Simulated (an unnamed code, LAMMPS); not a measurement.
## Cl in place of S at several sites of amorphous Cd8Zn24Te9S23 (64 atoms)

Aim: make Cl in place of S at several sites of amorphous Cd8Zn24Te9S23 (64 atoms), relax each, and compare their energies.

Method: Kohn-Sham DFT, LDA, PAW (set soft_1), plane waves, in the unnamed code.

### 1. Starting point

The cell holds 64 atoms: 8 Cd, 24 Zn, 9 Te and 23 S. Its edges and angles: a = 11.623 Å, b = 11.623 Å, c = 11.623 Å, α = 90.0°, β = 90.0°, γ = 90.0°. 64 atoms (8 Cd, 24 Zn, 9 Te, 23 S) placed at random at 4.61 g/cm³, melted at 2500 K for 10 ps at fixed volume with the Stillinger-Weber II-VI potential (Zhou et al., Phys. Rev. B 88, 085309 (2013)). Quenched from 2500 K to 300 K at 100 K/ps and fixed volume, held 5 ps.

Limits known from the start: The quench rate of 100 K/ps is orders of magnitude faster than experiment, which tends to freeze in extra defects. The starting topology of bonds comes from the classical model, and needn't be the one that DFT or experiment would give. Sampling is at Γ alone, for a cell whose shortest periodic width is 12 Å. No spin–orbit coupling is included, so levels derived from the heavy atoms are approximate.

### 2. Single point at the start

The forces at the start show how far the geometry lies from a minimum of this functional.

input.yaml

```yaml
crystal:
  lattice:
    - [11.6228, 0.0, 0.0]
    - [0.0, 11.6228, 0.0]
    - [0.0, 0.0, 11.6228]
  atoms:
    - { symbol: Cd, position: [0.20065, 0.04041, 0.97103] }
    - { symbol: Cd, position: [0.54086, 0.12008, 0.79893] }
    - { symbol: Cd, position: [0.70462, 0.28184, 0.13611] }
    - { symbol: Cd, position: [0.2915, 0.91841, 0.32947] }
    - { symbol: Cd, position: [0.38063, 0.22414, 0.41099] }
    - { symbol: Cd, position: [0.54758, 0.55912, 0.23571] }
    - { symbol: Cd, position: [0.64879, 0.29552, 0.45585] }
    - { symbol: Cd, position: [0.86563, 0.55432, 0.66942] }
    - { symbol: Zn, position: [0.1181, 0.65394, 0.50728] }
    - { symbol: Zn, position: [0.28144, 0.31158, 0.73363] }
    - { symbol: Zn, position: [0.0099, 0.8035, 0.18225] }
    - { symbol: Zn, position: [0.09415, 0.0774, 0.68478] }
    - { symbol: Zn, position: [0.57571, 0.35159, 0.84089] }
    - { symbol: Zn, position: [0.29767, 0.34724, 0.04058] }
    - { symbol: Zn, position: [0.35287, 0.89245, 0.68624] }
    - { symbol: Zn, position: [0.29008, 0.54249, 0.39189] }
    - { symbol: Zn, position: [0.80653, 0.03255, 0.30648] }
    - { symbol: Zn, position: [0.57897, 0.90604, 0.07256] }
    - { symbol: Zn, position: [0.91865, 0.85087, 0.52335] }
    - { symbol: Zn, position: [0.02269, 0.7612, 0.86116] }
    - { symbol: Zn, position: [0.85564, 0.01801, 0.96902] }
    - { symbol: Zn, position: [0.36377, 0.62321, 0.87484] }
    - { symbol: Zn, position: [0.47, 0.5778, 0.59128] }
    - { symbol: Zn, position: [0.03942, 0.22737, 0.19431] }
    - { symbol: Zn, position: [0.58874, 0.8467, 0.4289] }
    - { symbol: Zn, position: [0.10928, 0.41436, 0.52237] }
    - { symbol: Zn, position: [0.15675, 0.60293, 0.13172] }
    - { symbol: Zn, position: [0.85776, 0.54591, 0.31676] }
    - { symbol: Zn, position: [0.97683, 0.29311, 0.89201] }
    - { symbol: Zn, position: [0.76131, 0.06085, 0.66406] }
    - { symbol: Zn, position: [0.66233, 0.81198, 0.77333] }
    - { symbol: Zn, position: [0.76965, 0.63131, 0.00165] }
    - { symbol: Te, position: [0.11974, 0.8364, 0.66659] }
    - { symbol: Te, position: [0.3808, 0.98497, 0.11756] }
    - { symbol: Te, position: [0.05736, 0.44671, 0.2828] }
    - { symbol: Te, position: [0.78041, 0.41011, 0.9634] }
    - { symbol: Te, position: [0.43555, 0.98795, 0.50121] }
    - { symbol: Te, position: [0.54634, 0.6851, 0.0164] }
    - { symbol: Te, position: [0.65025, 0.43997, 0.64056] }
    - { symbol: Te, position: [0.08226, 0.45037, 0.77109] }
    - { symbol: Te, position: [0.45265, 0.23792, 0.17216] }
    - { symbol: S, position: [0.91721, 0.11465, 0.79663] }
    - { symbol: S, position: [0.91516, 0.65053, 0.48373] }
    - { symbol: S, position: [0.86367, 0.13181, 0.14059] }
    - { symbol: S, position: [0.12773, 0.23545, 0.02012] }
    - { symbol: S, position: [0.33258, 0.40021, 0.55507] }
    - { symbol: S, position: [0.38955, 0.41448, 0.86321] }
    - { symbol: S, position: [0.67283, 0.96653, 0.90908] }
    - { symbol: S, position: [0.02445, 0.90019, 0.99981] }
    - { symbol: S, position: [0.05286, 0.20759, 0.53822] }
    - { symbol: S, position: [0.83869, 0.69958, 0.18238] }
    - { symbol: S, position: [0.68617, 0.87788, 0.25005] }
    - { symbol: S, position: [0.71858, 0.87029, 0.58865] }
    - { symbol: S, position: [0.16198, 0.11687, 0.3399] }
    - { symbol: S, position: [0.28633, 0.09354, 0.77705] }
    - { symbol: S, position: [0.4733, 0.6736, 0.40374] }
    - { symbol: S, position: [0.702, 0.42056, 0.29528] }
    - { symbol: S, position: [0.14729, 0.61629, 0.9273] }
    - { symbol: S, position: [0.17967, 0.71913, 0.31506] }
    - { symbol: S, position: [0.97546, 0.92541, 0.34901] }
    - { symbol: S, position: [0.83451, 0.70685, 0.82548] }
    - { symbol: S, position: [0.33861, 0.4915, 0.18898] }
    - { symbol: S, position: [0.4686, 0.72666, 0.7304] }
    - { symbol: S, position: [0.80274, 0.14271, 0.47819] }
kpoints:
  mp_grid: { grid: [1, 1, 1] }
hamiltonian:
  xc: lda
  pseudopotentials: { kind: paw, paw: { folder: soft_1 }, xc_functional: pbe }
scf:
  occupations: { method: fermi_dirac, width: 0.05 }
output:
  forces: true
```

Started as:

```sh
$ dft run input.yaml --threads 4 --pin off --max-ram 8192MiB --backend cpu --events-out ev --progress --plain --runs-dir out
```

Numbers of over 12 decimals in the logs are rounded to 6 here.

What it wrote:

```text
[...]
Pseudopotentials: kind: paw
Pseudopotential: Cd, paw, valence charge 20, recommended cutoff 420 eV (normal), soft_1/Cd.paw
Pseudopotential: Zn, paw, valence charge 12, recommended cutoff 420 eV (normal), soft_1/Zn.paw
Pseudopotential: Te, paw, valence charge 16, recommended cutoff 420 eV (normal), soft_1/Te.paw
Pseudopotential: S, paw, valence charge 6, recommended cutoff 420 eV (normal), soft_1/S.paw
[... 3 lines on functional and potentials left out ...]
Crystal: 64 atoms, lattice volume = 1570.118 Å³
Basis set: ecut = 420 eV, 30839 PW (Γ)
Bands: 429, of which v1, the nominal top of the filled ones, is band 365 counted from 1 (364 counted from 0)
Symmetry: 1 space group operations
Space group: P1 (ITA 1), of the structure as read, at distance tolerance 1.2e-4 Å
k-points: 1
[... 13 lines on functional and potentials left out ...]
Initial density: superposition of atomic densities (chi_scale 0.1, normalization cell, long waves kept (reshape's long-wave potential 0.42 eV rms))
Initial wavefunctions: pseudopotential atomic-orbital guess
[...]
SCF iter   1: F=—  HF=-224321.617145 eV  |F-HF|=—  |Δ(HF+E_count)|=         —  Δρ=3.07e-2  dr2=3.31e1  ethr=3.10e-3  ⟨swp⟩=6.0  Hψ=1803  notcnv=0  defer=41
preconditioner: auto → LDOS  [metal: Δε(μ)=0.101 eV  Ē_g=9.889 eV  σ=0.050 eV  W_gap=0.46  n_scr=364 (ndim 8)  ℏωp=22.5 eV  f_vac=0.059  D(μ)=21.50/eV (n_scr^D=92)  β→1.0]
SCF iter   2: F=—  HF=-224320.698152 eV  |F-HF|=—  |Δ(HF+E_count)|=   9.19e-1  Δρ=2.97e-2  dr2=1.80e1  ethr=3.10e-3  ⟨swp⟩=3.0  Hψ=882  notcnv=0  defer=50
SCF iter   3: F=—  HF=-224316.403214 eV  |F-HF|=—  |Δ(HF+E_count)|=    4.29e0  Δρ=1.05e-2  dr2=1.42e0  ethr=2.47e-3  ⟨swp⟩=3.0  Hψ=875  notcnv=0  defer=44
automatic band count: iteration 3 solves 423 bands in place of 429: the levels show a gap, and the empty bands left out lie too high to hold charge; the band table lists the bands solved (type scf.n_extra_bands for more)
SCF iter   4: F=—  HF=-224315.944852 eV  |F-HF|=—  |Δ(HF+E_count)|=   4.58e-1  Δρ=3.09e-3  dr2=1.87e-1  ethr=1.95e-4  ⟨swp⟩=3.0  Hψ=768  notcnv=0  defer=44
SCF iter   5: F=—  HF=-224315.904094 eV  |F-HF|=—  |Δ(HF+E_count)|=   4.08e-2  Δρ=7.82e-4  dr2=1.43e-2  ethr=2.56e-5  ⟨swp⟩=2.0  Hψ=630  notcnv=0  defer=44
[...]
SCF iter  14: F=—  HF=-224315.902053 eV  |F-HF|=—  |Δ(HF+E_count)|=   2.56e-7  Δρ=3.44e-6  dr2=2.82e-7  ethr=2.05e-10  ⟨swp⟩=2.0  Hψ=645  notcnv=0  defer=44
SCF iter  15: F=-224315.902053 eV  HF=-224315.902053 eV  |F-HF|=5.30e-8  |Δ(HF+E_count)|=   3.93e-8  Δρ=1.61e-6  dr2=6.50e-8  ethr=1.37e-11  ⟨swp⟩=5.0  Hψ=1381  notcnv=0
SCF 1 converged in 15 iterations: F = -224315.902053 eV  dr2 = 6.50e-8
[...]
SCF converged after 15 iterations
Free energy (F): -224315.902053 eV
Harris-Foulkes:  -224315.902053 eV  (|F-HF|=5.30e-8)
Internal energy: -224315.800524 eV  (E = F + TS)
E sigma→0 (E₀):  -224315.851288 eV
Entropy (-TS):   -0.101529 eV (-1.586 meV/atom)
Fermi energy:    6.484882 eV
--- Per-component energies (eV) ---
[...]
Σ components = -224315.902053   (vs F -224315.902053, Δ=0.00e0)
--- Forces (eV/Å), atoms counted from 1 ---
  atom   1  Cd    -0.38389513    -0.29172304    -0.09443291
  atom   2  Cd     0.19987152     0.47072539    -0.09586974
  atom   3  Cd    -0.07866025    -0.65039664     0.18098596
  atom   4  Cd    -0.93734973    -0.24852763     0.06760494
[...]
atom  64  S     -1.13099614     0.29419806     0.00097071
  max |Σ_I F_I| component: 4.04e-5 eV/Å
```

Elapsed: 15 s, on 4 threads of AMD EPYC 9R14 (Zen 4), shared host; peak memory 2.1 GiB; 56 s of CPU time.

In the SCF lines HF is the Harris–Foulkes energy and dr2 the Hartree energy of the density residual, in eV; the loop may stop once dr2 is under the threshold and the program's other checks hold. Hψ counts applications of the Hamiltonian.

The r.m.s. force at the start is 0.46 eV/Å.

### 3. Relaxation

The atoms are relaxed in the fixed cell, aiming at the force tolerance of the input.

input.yaml

```yaml
crystal:
  lattice:
    - [11.6228, 0.0, 0.0]
    - [0.0, 11.6228, 0.0]
    - [0.0, 0.0, 11.6228]
  atoms:
    [... the 64 atom lines of step 2 ...]
kpoints:
  mp_grid: { grid: [1, 1, 1] }
hamiltonian:
  xc: lda
  pseudopotentials: { kind: paw, paw: { folder: soft_1 }, xc_functional: pbe }
scf:
  occupations: { method: fermi_dirac, width: 0.05 }
output:
  forces: true
relax:
  f_tol: 0.05
  max_steps: 120
```

What it wrote:

```text
[...]
Crystal: 64 atoms, lattice volume = 1570.118 Å³
Basis set: ecut = 420 eV, 30839 PW (Γ)
Bands: 438, of which v1, the nominal top of the filled ones, is band 365 counted from 1 (364 counted from 0)
Symmetry: 1 space group operations
[...]
k-points: 1
[...]
SCF iter   1: F=—  HF=-224321.616006 eV  |F-HF|=—  |Δ(HF+E_count)|=         —  Δρ=3.07e-2  dr2=3.31e1  ethr=3.10e-3  ⟨swp⟩=7.0  Hψ=1992  notcnv=0  defer=42
[...]
SCF iter  10: F=-224315.902013 eV  HF=-224315.902068 eV  |F-HF|=5.48e-5  |Δ(HF+E_count)|=   2.99e-5  Δρ=4.83e-5  dr2=6.17e-5  ethr=8.56e-9  ⟨swp⟩=3.0  Hψ=1455  notcnv=0
SCF 1 converged in 10 iterations: F = -224315.902013 eV  dr2 = 6.17e-5
[...]
relax step   1: F+E_penalty+E_count = -224315.90201336 eV  Δ(F+E_penalty+E_count) = +0.000e0 eV  max|allowed force component| = 1.468e0 eV/Å  Δτ_max = 0.0000 Å  (10 SCF iters, dr2 threshold 6.25e-5 eV, accepted)
[...]
relax step   2: F+E_penalty+E_count = -224318.73652924 eV  Δ(F+E_penalty+E_count) = -2.835e0 eV  max|allowed force component| = 9.401e-1 eV/Å  Δτ_max = 0.1949 Å  (7 SCF iters, dr2 threshold 1.00e-4 eV, accepted)
[...]
relax step   3: F+E_penalty+E_count = -224320.67844415 eV  Δ(F+E_penalty+E_count) = -1.942e0 eV  max|allowed force component| = 9.494e-1 eV/Å  Δτ_max = 0.1950 Å  (7 SCF iters, dr2 threshold 5.52e-5 eV, accepted)
relax step   4: F+E_penalty+E_count = -224321.64628073 eV  Δ(F+E_penalty+E_count) = -9.678e-1 eV  max|allowed force component| = 3.280e-1 eV/Å  Δτ_max = 0.1949 Å  (6 SCF iters, dr2 threshold 1.00e-4 eV, accepted)
relax step   5: F+E_penalty+E_count = -224322.48494560 eV  Δ(F+E_penalty+E_count) = -8.387e-1 eV  max|allowed force component| = 3.115e-1 eV/Å  Δτ_max = 0.2000 Å  (8 SCF iters, dr2 threshold 1.28e-5 eV, accepted)
relax step   6: F+E_penalty+E_count = -224323.01784528 eV  Δ(F+E_penalty+E_count) = -5.329e-1 eV  max|allowed force component| = 2.512e-1 eV/Å  Δτ_max = 0.1959 Å  (8 SCF iters, dr2 threshold 1.16e-5 eV, accepted)
relax step   7: F+E_penalty+E_count = -224323.42086177 eV  Δ(F+E_penalty+E_count) = -4.030e-1 eV  max|allowed force component| = 2.451e-1 eV/Å  Δτ_max = 0.2000 Å  (6 SCF iters, dr2 threshold 4.11e-5 eV, accepted)
relax step   8: F+E_penalty+E_count = -224323.75152381 eV  Δ(F+E_penalty+E_count) = -3.307e-1 eV  max|allowed force component| = 1.873e-1 eV/Å  Δτ_max = 0.1950 Å  (6 SCF iters, dr2 threshold 3.91e-5 eV, accepted)
relax step   9: F+E_penalty+E_count = -224323.97951356 eV  Δ(F+E_penalty+E_count) = -2.280e-1 eV  max|allowed force component| = 1.545e-1 eV/Å  Δτ_max = 0.2000 Å  (7 SCF iters, dr2 threshold 2.05e-5 eV, accepted)
relax step  10: F+E_penalty+E_count = -224324.14587612 eV  Δ(F+E_penalty+E_count) = -1.664e-1 eV  max|allowed force component| = 2.050e-1 eV/Å  Δτ_max = 0.1952 Å  (7 SCF iters, dr2 threshold 1.40e-5 eV, accepted)
relax step  11: F+E_penalty+E_count = -224324.25158666 eV  Δ(F+E_penalty+E_count) = -1.057e-1 eV  max|allowed force component| = 1.283e-1 eV/Å  Δτ_max = 0.2000 Å  (6 SCF iters, dr2 threshold 2.86e-5 eV, accepted)
relax step  12: F+E_penalty+E_count = -224324.33280828 eV  Δ(F+E_penalty+E_count) = -8.122e-2 eV  max|allowed force component| = 1.917e-1 eV/Å  Δτ_max = 0.1928 Å  (8 SCF iters, dr2 threshold 6.46e-6 eV, accepted)
relax step  13: F+E_penalty+E_count = -224324.41348714 eV  Δ(F+E_penalty+E_count) = -8.068e-2 eV  max|allowed force component| = 1.362e-1 eV/Å  Δτ_max = 0.2000 Å  (7 SCF iters, dr2 threshold 1.44e-5 eV, accepted)
relax step  14: F+E_penalty+E_count = -224324.46783041 eV  Δ(F+E_penalty+E_count) = -5.434e-2 eV  max|allowed force component| = 2.606e-1 eV/Å  Δτ_max = 0.1950 Å  (7 SCF iters, dr2 threshold 9.36e-6 eV, accepted)
relax step  15: F+E_penalty+E_count = -224324.56822821 eV  Δ(F+E_penalty+E_count) = -1.004e-1 eV  max|allowed force component| = 2.240e-1 eV/Å  Δτ_max = 0.1918 Å  (6 SCF iters, dr2 threshold 3.43e-5 eV, accepted)
relax step  16: F+E_penalty+E_count = -224324.66464987 eV  Δ(F+E_penalty+E_count) = -9.642e-2 eV  max|allowed force component| = 1.642e-1 eV/Å  Δτ_max = 0.1954 Å  (6 SCF iters, dr2 threshold 3.71e-5 eV, accepted)
relax step  17: F+E_penalty+E_count = -224324.73377749 eV  Δ(F+E_penalty+E_count) = -6.913e-2 eV  max|allowed force component| = 3.064e-1 eV/Å  Δτ_max = 0.1952 Å  (7 SCF iters, dr2 threshold 1.45e-5 eV, accepted)
relax step  18: F+E_penalty+E_count = -224324.81612827 eV  Δ(F+E_penalty+E_count) = -8.235e-2 eV  max|allowed force component| = 3.824e-1 eV/Å  Δτ_max = 0.1915 Å  (5 SCF iters, dr2 threshold 5.05e-5 eV, accepted)
relax step  19: F+E_penalty+E_count = -224324.91139982 eV  Δ(F+E_penalty+E_count) = -9.527e-2 eV  max|allowed force component| = 2.095e-1 eV/Å  Δτ_max = 0.1951 Å  (5 SCF iters, dr2 threshold 1.00e-4 eV, accepted)
relax step  20: F+E_penalty+E_count = -224324.96965479 eV  Δ(F+E_penalty+E_count) = -5.825e-2 eV  max|allowed force component| = 1.649e-1 eV/Å  Δτ_max = 0.1939 Å  (6 SCF iters, dr2 threshold 1.32e-5 eV, accepted)
relax step  21: F+E_penalty+E_count = -224324.97227941 eV  Δ(F+E_penalty+E_count) = -2.625e-3 eV  max|allowed force component| = 2.028e-1 eV/Å  Δτ_max = 0.2000 Å  (7 SCF iters, dr2 threshold 8.17e-6 eV, accepted)
relax step  22: F+E_penalty+E_count = -224325.00681338 eV  Δ(F+E_penalty+E_count) = -3.453e-2 eV  max|allowed force component| = 6.001e-2 eV/Å  Δτ_max = 0.0876 Å  (6 SCF iters, dr2 threshold 2.55e-5 eV, accepted)
relax step  23: F+E_penalty+E_count = -224324.99360948 eV  Δ(F+E_penalty+E_count) = +1.320e-2 eV  max|allowed force component| = 1.284e-1 eV/Å  Δτ_max = 0.1604 Å  (9 SCF iters, rejected (line search))
relax step  24: F+E_penalty+E_count = -224325.01480897 eV  Δ(F+E_penalty+E_count) = -7.996e-3 eV  max|allowed force component| = 3.870e-2 eV/Å  Δτ_max = 0.0782 Å  (9 SCF iters, accepted)
relax step  25: F+E_penalty+E_count = -224325.01850586 eV  Δ(F+E_penalty+E_count) = -3.697e-3 eV  max|allowed force component| = 2.931e-2 eV/Å  Δτ_max = 0.0703 Å  (8 SCF iters, accepted)
relax step  26: F+E_penalty+E_count = -224325.02110068 eV  Δ(F+E_penalty+E_count) = -2.595e-3 eV  max|allowed force component| = 2.393e-2 eV/Å  Δτ_max = 0.0541 Å  (8 SCF iters, accepted)
[...]
relax step  27: F+E_penalty+E_count = -224325.02384454 eV  Δ(F+E_penalty+E_count) = -2.744e-3 eV  max|allowed force component| = 2.788e-2 eV/Å  Δτ_max = 0.0741 Å  (9 SCF iters, accepted)
SCF converged after 9 iterations
Free energy (F): -224325.023845 eV
[...]
Internal energy: -224325.023841 eV  (E = F + TS)
E sigma→0 (E₀):  -224325.023843 eV
Entropy (-TS):   -0.000004 eV (-0.000 meV/atom)
Fermi energy:    6.477564 eV
[...]
--- Forces (eV/Å), atoms counted from 1 ---
  atom   1  Cd     0.00179608     0.00220780     0.00595624
  atom   2  Cd    -0.00864859     0.00665845    -0.01615298
  atom   3  Cd     0.00024969    -0.00141518     0.00073781
  atom   4  Cd     0.00352548     0.00913360    -0.00201998
  atom   5  Cd     0.00338428     0.00520986    -0.00303527
  atom   6  Cd     0.00259732    -0.00094966     0.01837863
  atom   7  Cd     0.00898071    -0.00914359     0.00364049
  atom   8  Cd     0.00092851     0.00774296     0.00166060
  atom   9  Zn     0.02788460     0.00682806    -0.00512168
  atom  10  Zn     0.00053533     0.00132725    -0.00163210
  atom  11  Zn    -0.00072437     0.00016501     0.00035495
  atom  12  Zn     0.00624359     0.00244363     0.00151780
  atom  13  Zn     0.00866773     0.01810043     0.00042858
  atom  14  Zn     0.00086275    -0.00471135    -0.00790051
[...]
atom  63  S     -0.01557078    -0.02132205     0.00185906
  atom  64  S      0.00203284     0.00194543    -0.00321293
  max |Σ_I F_I| component: 3.28e-5 eV/Å
--- Relaxed structure (27 steps of the walk, 26 accepted, 0 SCFs on fresh bases) ---
  F+E_penalty+E_count = -224325.02384454 eV   max|allowed force component| = 2.788e-2 eV/Å
  atoms:
    - { symbol: Cd, position: [0.193489, 0.076576, 0.970291] }
    - { symbol: Cd, position: [0.603778, 0.121299, 0.868181] }
    - { symbol: Cd, position: [0.717651, 0.291656, 0.153233] }
    - { symbol: Cd, position: [0.249870, 0.931172, 0.309352] }
[...]
- { symbol: S, position: [0.718752, 0.148873, 0.477646] }
```

It took 3.8 min on 4 threads; peak memory 2.2 GiB; 14 min of CPU time.

The relaxation converged after 27 steps, 9.12 eV below its start, with a largest force component of 0.028 eV/Å.

[end of part 1 of 3]

[Logs are printed without paths, hosts, clocks, repeated set-up lines and the standing remarks that a program may print on its own settings, such as how far it seeks lower states.]

[Hosts, paths, dates, database ids (printed as entryN), source tags and the programs' standing remarks are cut or masked in the printed files.]
